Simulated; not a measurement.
# TaC (Fm-3m): modes against biaxial strain in the (001) plane, part 2 of 2

Aim: how do the optical modes of TaC (Fm-3m) shift and split under this strain?

DFT PBEsol, scalar-relativistic, plane waves, PAW; PAW set soft_1.

So far. Step 3 (Tight relaxation): The forces vanish by symmetry and the pressure is 0.000 GPa, within the tolerances set. The cell now holds 10.94 Å³/atom.

The database entry behind the starting cell differs from later determinations by our own check (0.1 to 0.3 % short, probably kX units), so it need not match the best structure at ambient conditions.

## Step 4: Zone-centre response at rest

The force constants come from the linear response of the density to a displacement.

The modes at rest are the reference of the series.

Contents of input.yaml:

```yaml
crystal:
  lattice:
    - [0.0, 2.2197614115, 2.2197614115]
    - [2.2197614115, 0.0, 2.2197614115]
    - [2.2197614115, 2.2197614115, 0.0]
  atoms:
    - { symbol: C, position: [0.5, 0.5, 0.5] }
    - { symbol: Ta, position: [0.0, 0.0, 0.0] }
kpoints:
  mp_grid: { grid: [16, 16, 16] }
hamiltonian:
  xc: pbesol
  pseudopotentials: { kind: paw, paw: { folder: soft_1 }, xc_functional: pbe }
scf:
  occupations: { method: methfessel_paxton, width: 0.2 }
output:
  eigenvalues: true
phonons:
  method: dfpt
```

Run with:

```console
dft run input.yaml --threads 4 --pin off --max-ram 10240MiB --backend cpu --events-out ev --progress --plain --runs-dir out
```

Numbers of over 12 decimals in the logs are rounded to 6 here.

The log of the run:

```text
[...]
Crystal: 2 atoms, lattice volume = 21.875 Å³
Basis set: ecut = 420 eV, 411 PW (Γ), exchange–correlation on 48×48×48 points (8 copies of the dense FFT grid, shifted against one another)
Bands: 13, of which v1, the nominal top of the filled ones, is band 9 counted from 1 (8 counted from 0)
Symmetry: 48 space group operations
k-points: 349 of 4096 (irreducible under 8 space group operations, time reversal used)
[...]
SCF iter   1: F=—  HF=-10056.306548 eV  |F-HF|=—  |Δ(HF+E_count)|=         —  Δρ=1.03e-1  dr2=3.29e0  ethr=3.10e-3  ⟨swp⟩=5.0  Hψ=49128  notcnv=0
automatic band count: the SCF goes on with 17 bands, as 13 were too few: they end inside the smearing window of the response
[...]
SCF iter   2: F=—  HF=-10055.952473 eV  |F-HF|=—  |Δ(HF+E_count)|=   3.54e-1  S|Δr|=    0.00e0  Δρ=7.78e-2  dr2=1.88e0  ethr=3.10e-3  ⟨swp⟩=1.3  Hψ=8827  notcnv=0  defer=123
[...]
SCF iter   8: F=-10055.462641 eV  HF=-10055.462641 eV  |F-HF|=3.64e-12  |Δ(HF+E_count)|=  1.04e-10  S|Δr|=    0.00e0  Δρ=2.46e-7  dr2=7.80e-12  ethr=1.00e-12  ⟨swp⟩=9.4  Hψ=31460  notcnv=0
SCF 1 converged in 8 iterations: F = -10055.462641 eV  dr2 = 7.80e-12
[...]
DFPT response loops at Γ: preconditioner auto → Kerker (q_TF=auto, 2.616 Å⁻¹) (partly filled bands, converged f_vac=0.000); β = 1.00, the filter's whole step (`scf.mixing.beta` (0.50) is not read by the response loops under this deck's `scf.mixing.preconditioner`; to damp them name `kerker` or `kerker_dos`, under which they read `scf.mixing.beta`, and type it under 1.00, their step now; both keys bind the ground state too); Broyden in place of MSR1
SCF converged after 8 iterations
[...]
Free energy (F): -10055.462641 eV
[...]
Internal energy: -10055.465644 eV  (E = F + TS)
E sigma→0 (E₀):  -10055.463392 eV
Entropy (-TS):   0.003003 eV (1.502 meV/atom)
Fermi energy:    19.955782 eV
[...]
--- Band table (eV; the first three rows and the last of 349) ---
  k-point 0: bands = [... 5 lower, 18.6174, 18.6174, 18.6174, 19.5125, 19.5125, 19.5125, 20.6527, 20.6527, ... 4 higher]
  k-point 1: bands = [... 5 lower, 18.0206, 18.3709, 18.3709, 19.1317, 19.1317, 19.8725, 21.5025, 21.5025, ... 4 higher]
  k-point 2: bands = [... 5 lower, 16.9868, 17.5007, 17.5007, 19.2968, 19.2968, 20.2902, 22.8648, 22.8648, ... 4 higher]
  k-point 348: bands = [... 5 lower, 14.6482, 14.9674, 14.9674, 21.6224, 21.6224, 24.1827, 25.0306, 26.5321, ... 4 higher]
--- Phonons (Γ-DFPT): 2 representative perturbations + reference, on 349 of 4096 k-points (Σ response iterations 6) ---
  k mesh reduced under 8 symmetry operations, with k and −k counted as one. Each operation leaves every solved perturbation unchanged. A smaller set is not used because it would not reduce the number of displacements times k-points to solve
  ASR residual: 1.809e-4 → 0.000e0 eV/Å²; symmetrization residual: 4.166e-7 eV/Å²
  ASR residual per site (eV/Å²): 1.81e-4 5.78e-5
  Γ frequencies (cm⁻¹): 0.00 0.00 0.00 564.92 564.92 564.92
  non-analytic LO–TO correction: not included (Born effective charges unavailable; polar crystals: no LO–TO splitting at Γ)
```

Run time: 9.6 s. Hardware: 4 threads of Arm Neoverse V1, shared host; peak memory 0.59 GiB; 35 s of CPU time.

The column dr2 measures how far the density is from self-consistency, as an energy; F and HF (Harris–Foulkes) agree once it is small.

Numbers from this step:

```yaml
sum_rule_residual_before_enforcement: 1.81e-4 eV/Å²
point_group: m-3m
highest_optical_mode_at_the_zone_centre_no_lo_to_term: 564.9 cm⁻¹
lowest_optical_zone_centre_mode: 564.9 cm⁻¹
```

Patterns of degenerate modes are one choice out of their space. Modes at Γ, with each element's share of the kinetic energy:

| mode | frequency (cm⁻¹) | symmetry | C % | Ta % |
| --- | --- | --- | --- | --- |
| 1 | 0.0 | acoustic | 6 | 94 |
| 2 | 0.0 | acoustic | 6 | 94 |
| 3 | 0.0 | acoustic | 6 | 94 |
| 4 | 564.9 | T1u | 94 | 6 |
| 5 | 564.9 | T1u | 94 | 6 |
| 6 | 564.9 | T1u | 94 | 6 |

Displacements in mode 5 (564.9 cm⁻¹), the largest set to 1:
```
C1   0.00  0.00  1.00
Ta2  0.00  0.00 -0.07
```

Before it was imposed, the acoustic sum rule was missed by 1.8e-4 eV/Å². Small misses are needed for a sound result but don't prove that mesh and cutoff are converged. The lowest optical mode is real, 565 cm⁻¹.

## Step 5: Relaxation of a member: biaxial strain of +4 % in the (001) plane

The cell takes a biaxial strain of +4 % in the (001) plane. The strained lengths are held, while the rest of the cell and the atoms relax.

input.yaml, the sections that differ from step 4:

```yaml
crystal:
  lattice:
    - [0.0, 2.3085518679, 2.2006396565]
    - [2.3085518679, 0.0, 2.2006396565]
    - [2.3085518679, 2.3085518679, 0.0]
  atoms:
    - { symbol: C, position: [0.5, 0.5, 0.5] }
    - { symbol: Ta, position: [0.0, 0.0, 0.0] }
  conventional_axes: [[-1, 1, 1], [1, -1, 1], [1, 1, -1]]
output:
  forces: true
  stress: true
  eigenvalues: true
relax:
  adjacent_minimum: "off"
  f_tol: 0.001
  max_steps: 60
  cell: { stress_tol: 0.01, fix: [a, b, gamma] }
# kpoints, hamiltonian, scf: as in step 4
# phonons: removed
```

The log of the run:

```text
[...]
Crystal: 2 atoms, lattice volume = 23.456 Å³
Basis set: ecut = 420 eV, 459 PW (Γ), exchange–correlation on 48×48×48 points (8 copies of the dense FFT grid, shifted against one another)
Bands: 13, of which v1, the nominal top of the filled ones, is band 9 counted from 1 (8 counted from 0)
Symmetry: 16 space group operations
[...]
k-points: 349 of 4096
[...]
k-point 348: bands = [... 5 lower, 14.2723, 14.4361, 16.6362, 16.6362, 21.0435, 22.3600, 22.3600, 25.0729]
--- Relaxed structure (4 steps of the walk, 4 accepted, 2 SCFs on fresh bases) ---
[...]
cell:  # Å, volume = 23.3691 Å³
    - [0.0, 2.3085518679, 2.192467]
    - [2.3085518679, 0, 2.192467]
    - [2.3085518679, 2.3085518679, 0]
  atoms:
    - { symbol: C, position: [0.5, 0.5, 0.5] }
    - { symbol: Ta, position: [0, 0, 0] }
[key lines of the parts left out:]
SCF converged after 4 iterations
Free energy (F): -10055.295125 eV
Fermi energy:    18.618434 eV
P = ⅓ Tr σ = -18.0740 GPa (-180.740 kbar)
```

It took 10 s on 4 threads; peak memory 0.41 GiB; 38 s of CPU time.

Step by step:

| step | energy less that of the first step (eV) | largest force component (eV/Å) | pressure (GPa) | volume (Å³) |
| --- | --- | --- | --- | --- |
| 1 | 0.0000 | 0.0000 | -19.28 | 23.46 |
| 2 | -0.0008 | 0.0000 | -17.88 | 23.36 |
| 3 | -0.0008 | 0.0000 | -18.08 | 23.37 |
| 4* | -0.0008 | 0.0000 | -18.08 | 23.37 |
| 5 | -0.0008 | 0.0000 | -18.07 | 23.37 |
| 6* | -0.0008 | 0.0000 | -18.07 | 23.37 |

Relaxation steps marked * repeat the geometry before them on a plane-wave basis chosen anew for their cell, so energy and pressure can jump there.

Forces are held to the 16 operations that the run works with; a distortion that breaks them can't arise in this run.

| conventional cell, symmetrised | before | after | change |
| --- | --- | --- | --- |
| a (Å) | 3.265 | 3.265 | -0.0 % |
| b (Å) | 3.265 | 3.265 | -0.0 % |
| c (Å) | 4.401 | 4.385 | -0.4 % |
| volume (Å³/atom) | 11.73 | 11.68 | -0.4 % |

The relaxed structure:

```xyz
2
Lattice="0.0000 2.3086 2.1925 2.3086 0.0000 2.1925 2.3086 2.3086 0.0000" Properties=species:S:1:pos:R:3 pbc="T T T"
C     2.3086    2.3086    2.1925
Ta    0.0000    0.0000    0.0000
```

This step gave:

```yaml
pressure: -18.07 GPa
volume_per_atom: 11.68 Å³
```

The forces vanish by symmetry.

## Step 6: Zone-centre modes of the member: biaxial strain of +4 % in the (001) plane

The zone-centre modes follow for biaxial strain of +4 % in the (001) plane.

input.yaml, the sections that differ from step 5:

```yaml
crystal:
  lattice:
    - [0.0, 2.3085518679, 2.192467256]
    - [2.3085518679, 0.0, 2.192467256]
    - [2.3085518679, 2.3085518679, 0.0]
  atoms:
    - { symbol: C, position: [0.5, 0.5, 0.5] }
    - { symbol: Ta, position: [0.0, 0.0, 0.0] }
output:
  eigenvalues: true
phonons:
  method: dfpt
# kpoints, hamiltonian, scf: as in step 5
# relax: removed
```

The log of the run:

```text
zone centre: on kpoints.mp_grid the ground state, and the responses unless they are solved on pairs of k-points, stand on 621 of the mesh's 4096 k-points, reduced under 8 symmetry operations, with k and −k counted as one. Each operation leaves every solved displacement unchanged or reverses it
[...]
Crystal: 2 atoms, lattice volume = 23.369 Å³
Basis set: ecut = 420 eV, 459 PW (Γ), exchange–correlation on 48×48×48 points (8 copies of the dense FFT grid, shifted against one another)
Bands: 13, of which v1, the nominal top of the filled ones, is band 9 counted from 1 (8 counted from 0)
Symmetry: 16 space group operations
k-points: 621 of 4096 (irreducible under 8 space group operations)
[...]
SCF iter   1: F=—  HF=-10056.110972 eV  |F-HF|=—  |Δ(HF+E_count)|=         —  Δρ=9.73e-2  dr2=3.25e0  ethr=3.10e-3  ⟨swp⟩=5.0  Hψ=87015  notcnv=0
[...]
SCF iter   8: F=-10055.295125 eV  HF=-10055.295125 eV  |F-HF|=1.82e-12  |Δ(HF+E_count)|=  8.91e-11  S|Δr|=    0.00e0  Δρ=2.46e-7  dr2=8.71e-12  ethr=1.00e-12  ⟨swp⟩=9.6  Hψ=56161  notcnv=0
SCF 1 converged in 8 iterations: F = -10055.295125 eV  dr2 = 8.71e-12
[...]
SCF converged after 8 iterations
[...]
Free energy (F): -10055.295125 eV
[...]
Internal energy: -10055.294347 eV  (E = F + TS)
E sigma→0 (E₀):  -10055.294930 eV
Entropy (-TS):   -0.000777 eV (-0.389 meV/atom)
Fermi energy:    18.618432 eV
[...]
--- Band table (eV; the first three rows and the last of 621) ---
  k-point 0: bands = [... 5 lower, 17.1672, 17.1672, 17.7222, 18.0721, 18.0721, 18.3263, 18.8611, 19.3197, ... 4 higher]
  k-point 1: bands = [... 5 lower, 16.7149, 16.9057, 17.2687, 17.7138, 17.9346, 18.5135, 19.6890, 20.1318, ... 4 higher]
  k-point 2: bands = [... 5 lower, 15.7393, 16.1054, 16.4015, 17.8829, 18.0787, 18.8793, 20.9343, 21.4223, ... 4 higher]
  k-point 620: bands = [... 5 lower, 14.2723, 14.4361, 16.6362, 16.6362, 21.0435, 22.3600, 22.3600, 25.0729, ... 4 higher]
[...]
ASR residual: 1.673e-4 → 0.000e0 eV/Å²; symmetrization residual: 8.376e-7 eV/Å²
  ASR residual per site (eV/Å²): 1.49e-4 1.67e-4
  Γ frequencies (cm⁻¹): 0.00 0.00 0.00 427.64 427.64 600.48
[...]
```

Elapsed: 24 s, on 4 threads; peak memory 0.84 GiB.

This step gave:

```
sum-rule residual before enforcement                    : 1.67e-4 eV/Å²
point group                                             : 4/mmm
highest optical mode at the zone centre (no LO-TO term) : 600.5 cm⁻¹
lowest optical zone-centre mode                         : 427.6 cm⁻¹
```

Patterns of degenerate modes are one choice out of their space. Modes at Γ, with each element's share of the kinetic energy:

| mode | frequency (cm⁻¹) | symmetry | C % | Ta % |
| --- | --- | --- | --- | --- |
| 1 | 0.0 | acoustic | 6 | 94 |
| 2 | 0.0 | acoustic | 6 | 94 |
| 3 | 0.0 | acoustic | 6 | 94 |
| 4 | 427.6 | Eu | 94 | 6 |
| 5 | 427.6 | Eu | 94 | 6 |
| 6 | 600.5 | A2u | 94 | 6 |

Displacements in mode 5 (427.6 cm⁻¹), the largest set to 1:
```
C1   0.00  1.00  0.00
Ta2  0.00 -0.07  0.00
```

Displacements in mode 6 (600.5 cm⁻¹), the largest set to 1:
```
C1   0.00  0.00  1.00
Ta2  0.00  0.00 -0.07
```

The lowest optical mode is real, 428 cm⁻¹, and the highest lies at 600.5 cm⁻¹.

For the highest optical mode at the zone centre (no LO-TO term), step 4 gave 565 cm⁻¹; this run, with strain 4 %, gives 600 cm⁻¹ (+6 %).

## Step 7: Relaxation of a member: biaxial strain of -4 % in the (001) plane

The cell takes a biaxial strain of -4 % in the (001) plane. The strained lengths are held, while the rest of the cell and the atoms relax.

input.yaml, the sections that differ from step 6:

```yaml
crystal:
  lattice:
    - [0.0, 2.1309709551, 2.2401530737]
    - [2.1309709551, 0.0, 2.2401530737]
    - [2.1309709551, 2.1309709551, 0.0]
  atoms:
    - { symbol: C, position: [0.5, 0.5, 0.5] }
    - { symbol: Ta, position: [0.0, 0.0, 0.0] }
  conventional_axes: [[-1, 1, 1], [1, -1, 1], [1, 1, -1]]
output:
  forces: true
  stress: true
  eigenvalues: true
relax:
  adjacent_minimum: "off"
  f_tol: 0.001
  max_steps: 60
  cell: { stress_tol: 0.01, fix: [a, b, gamma] }
# kpoints, hamiltonian, scf: as in step 6
# phonons: removed
```

The log of the run:

```text
[...]
Crystal: 2 atoms, lattice volume = 20.345 Å³
Basis set: ecut = 420 eV, 379 PW (Γ), exchange–correlation on 48×48×48 points (8 copies of the dense FFT grid, shifted against one another)
Bands: 13, of which v1, the nominal top of the filled ones, is band 9 counted from 1 (8 counted from 0)
Symmetry: 16 space group operations
[...]
k-points: 349 of 4096
[...]
k-point 348: bands = [... 5 lower, 16.4449, 16.5077, 20.0241, 20.0241, 24.4437, 26.1164, 26.1164, 28.8262]
--- Relaxed structure (3 steps of the walk, 3 accepted, 1 SCFs on fresh bases) ---
[...]
cell:  # Å, volume = 20.4342 Å³
    - [0.0, 2.1309709551, 2.249953]
    - [2.1309709551, 0, 2.249953]
    - [2.1309709551, 2.1309709551, 0]
  atoms:
    - { symbol: C, position: [0.500000, 0.500000, 0.500000] }
    - { symbol: Ta, position: [0, 0, 0] }
[key lines of the parts left out:]
SCF converged after 5 iterations
Free energy (F): -10055.238839 eV
Fermi energy:    21.500885 eV
P = ⅓ Tr σ = 29.5858 GPa (295.858 kbar)
```

The job ended after 6.6 s (4 threads; peak memory 0.4 GiB).

Step by step:

| step | energy less that of the first step (eV) | largest force component (eV/Å) | pressure (GPa) | volume (Å³) |
| --- | --- | --- | --- | --- |
| 1 | 0.0000 | 0.0000 | 31.22 | 20.35 |
| 2 | -0.0007 | 0.0000 | 29.41 | 20.44 |
| 3 | -0.0008 | 0.0000 | 29.58 | 20.43 |
| 4* | -0.0009 | 0.0000 | 29.59 | 20.43 |

Relaxation steps marked * repeat the geometry before them on a plane-wave basis chosen anew for their cell, so energy and pressure can jump there.

The run keeps the 16 symmetry operations that it works with, so distortions that break them were not tested.

| conventional cell, symmetrised | before | after | change |
| --- | --- | --- | --- |
| a (Å) | 3.014 | 3.014 | +0.0 % |
| b (Å) | 3.014 | 3.014 | +0.0 % |
| c (Å) | 4.480 | 4.500 | +0.4 % |
| volume (Å³/atom) | 10.17 | 10.22 | +0.4 % |

Final coordinates:

```xyz
2
Lattice="0.0000 2.1310 2.2500 2.1310 0.0000 2.2500 2.1310 2.1310 0.0000" Properties=species:S:1:pos:R:3 pbc="T T T"
C     2.1310    2.1310    2.2500
Ta    0.0000    0.0000    0.0000
```

This step gave:

| Property | Result |
| --- | --- |
| pressure | 29.59 GPa |
| volume per atom | 10.22 Å³ |

The forces vanish by symmetry.

The cell grew by 0.4 % in volume.

## Step 8: Zone-centre modes of the member: biaxial strain of -4 % in the (001) plane

The zone-centre modes follow for biaxial strain of -4 % in the (001) plane.

input.yaml, the sections that differ from step 7:

```yaml
crystal:
  lattice:
    - [0.0, 2.1309709551, 2.2499531533]
    - [2.1309709551, 0.0, 2.2499531533]
    - [2.1309709551, 2.1309709551, 0.0]
  atoms:
    - { symbol: C, position: [0.5, 0.5, 0.5] }
    - { symbol: Ta, position: [0.0, 0.0, 0.0] }
output:
  eigenvalues: true
phonons:
  method: dfpt
# kpoints, hamiltonian, scf: as in step 7
# relax: removed
```

The log of the run:

```text
[...]
Crystal: 2 atoms, lattice volume = 20.434 Å³
Basis set: ecut = 420 eV, 379 PW (Γ), exchange–correlation on 48×48×48 points (8 copies of the dense FFT grid, shifted against one another)
Bands: 13, of which v1, the nominal top of the filled ones, is band 9 counted from 1 (8 counted from 0)
Symmetry: 16 space group operations
k-points: 621 of 4096 (irreducible under 8 space group operations)
[...]
k-point 2: bands = [... 5 lower, 18.2782, 18.6213, 19.0317, 20.6541, 20.8886, 21.8498, 24.0688, 25.0482, ... 4 higher]
  k-point 620: bands = [... 5 lower, 16.4449, 16.5077, 20.0241, 20.0241, 24.4437, 26.1164, 26.1164, 28.8262, ... 4 higher]
[...]
ASR residual: 2.252e-5 → 0.000e0 eV/Å²; symmetrization residual: 3.854e-7 eV/Å²
  ASR residual per site (eV/Å²): 2.25e-5 1.41e-5
  Γ frequencies (cm⁻¹): 0.00 0.00 0.00 488.39 703.77 703.77
[...]
[key lines of the parts left out:]
SCF converged after 8 iterations
Free energy (F): -10055.238839 eV
Fermi energy:    21.500885 eV
```

The job ended after 22 s (4 threads; peak memory 0.79 GiB; 83 s of CPU time).

Numbers from this step:

```
sum-rule residual before enforcement                    : 2.25e-5 eV/Å²
highest optical mode at the zone centre (no LO-TO term) : 703.8 cm⁻¹
lowest optical zone-centre mode                         : 488.4 cm⁻¹
```

Patterns of degenerate modes are one choice out of their space. The modes at Γ (shares of kinetic energy by element, %):

| mode | frequency (cm⁻¹) | symmetry | C % | Ta % |
| --- | --- | --- | --- | --- |
| 1 | 0.0 | acoustic | 6 | 94 |
| 2 | 0.0 | acoustic | 6 | 94 |
| 3 | 0.0 | acoustic | 6 | 94 |
| 4 | 488.4 | A2u | 94 | 6 |
| 5 | 703.8 | Eu | 94 | 6 |
| 6 | 703.8 | Eu | 94 | 6 |

The lowest optical mode is real, 488 cm⁻¹, and the highest lies at 703.8 cm⁻¹.

For the highest optical mode at the zone centre (no LO-TO term), step 4 gave 565 cm⁻¹; this run, with strain -4 %, gives 704 cm⁻¹ (+25 %).

## Step 9: The series together

The members are set side by side, also those not shown above.

Stress is positive in compression; energies are extrapolated to zero smearing, and E0 is that at rest; the edges not held and the atoms are relaxed in each cell; all runs use 16×16×16 k points and Methfessel-Paxton smearing of 0.2 eV. State of the crystal along the series:

| strain (%) | in-plane stress (GPa) | free strain along [001] (%) | E - E0 (meV/atom) |
| --- | --- | --- | --- |
| -4 | 44.38 | 1.36 | 112.4 |
| -3 | 31.79 | 0.9186 | 61.8 |
| -2 | 20.29 | 0.5374 | 26.74 |
| -1 | 9.633 | 0.2492 | 6.468 |
| 0 | 1.04e-4 | 0 | 0 |
| 1 | -8.503 | -0.2521 | 5.976 |
| 2 | -15.85 | -0.5288 | 23.08 |
| 3 | -21.98 | -0.8614 | 49.73 |
| 4 | -27.11 | -1.23 | 84.23 |

Optical modes are counted from below at rest and tracked from member to member by their patterns, and modes that stay within 0.3 cm⁻¹ of each other stand once; labels, where given, are those at rest; the edges not held and the atoms are relaxed in each cell; all runs use 16×16×16 k points and Methfessel-Paxton smearing of 0.2 eV. Optical modes along the series:

| strain (%) | optical mode 1 T1u, doublet (cm⁻¹) | optical mode 2 T1u, singlet (cm⁻¹) |
| --- | --- | --- |
| -4 | 703.8 | 488.4 |
| -3 | 669.6 | 511.9 |
| -2 | 635.3 | 532.3 |
| -1 | 600.2 | 550.1 |
| 0 | 564.9 | 564.9 |
| 1 | 529.5 | 576.3 |
| 2 | 494.5 | 585.3 |
| 3 | 460.7 | 593.2 |
| 4 | 427.6 | 600.5 |

Value and slope at zero strain of a cubic (a lower polynomial where under five rows exist) through the rows within 2 % of rest. Slopes at rest:

| mode | frequency (cm⁻¹) | shift per percent of strain (cm⁻¹) | shift per GPa of compressive stress (cm⁻¹) |
| --- | --- | --- | --- |
| optical mode 1 T1u, doublet | 564.9 | -35.41 | 3.9 |
| optical mode 2 T1u, singlet | 564.8 | 13.02 | -1.43 |

## Step 10: Summary of results

| Item | Value |
| --- | --- |
| members | 9 |
| highest optical mode at the zone centre (no LO-TO term), at rest | 564.9 cm⁻¹ |
| biaxial modulus in the (001) plane | 908 GPa |
| optical mode 1 T1u, doublet, shift per percent | -35.41 cm⁻¹ |
| optical mode 2 T1u, singlet, shift per percent | 13.02 cm⁻¹ |

What this shows: The stress changes by 9.08 GPa for each percent, a biaxial modulus of 908 GPa in the (001) plane. For each percent the free edge responds with -0.25 %. The strain lowers the symmetry: the level at 564.9 cm⁻¹ splits, into 703.8 and 488.4 cm⁻¹ at -4 %. Within 2 % of rest optical mode 2 T1u, singlet bends away from a straight line, so a single slope holds only near rest. The fastest shift in the table of slopes is -35.4 cm⁻¹ for each percent (optical mode 1 T1u, doublet), or 3.9 cm⁻¹ for each GPa of compressive stress. For small strain, the measured shift of a line that Raman or infrared light can see, divided by its slope, estimates the stress, if the state of stress is of this kind. These are harmonic frequencies at zero temperature: anharmonic shifts, linewidths and thermal expansion are left out. Spin-orbit coupling is left out, which can matter for the heavy elements here. With no gap, or one that is small against the smearing, the frequencies hang on the k mesh and the smearing, most of all near Kohn anomalies. The runs are without spin polarisation, although the cell has an odd electron count. The PAW files were made for PBE; the program adapts parts of them to the functional of the run, but their partial waves stay those of PBE, an approximation that was not tested in this session. Only the zone centre was solved, so an instability at another wavevector cannot show here.

[Logs are printed without paths, hosts, clocks, repeated set-up lines and the standing remarks that a program may print on its own settings, such as how far it seeks lower states.]

[Hosts, paths, dates, database ids (printed as entryN), source tags and the programs' standing remarks are cut or masked in the printed files.]
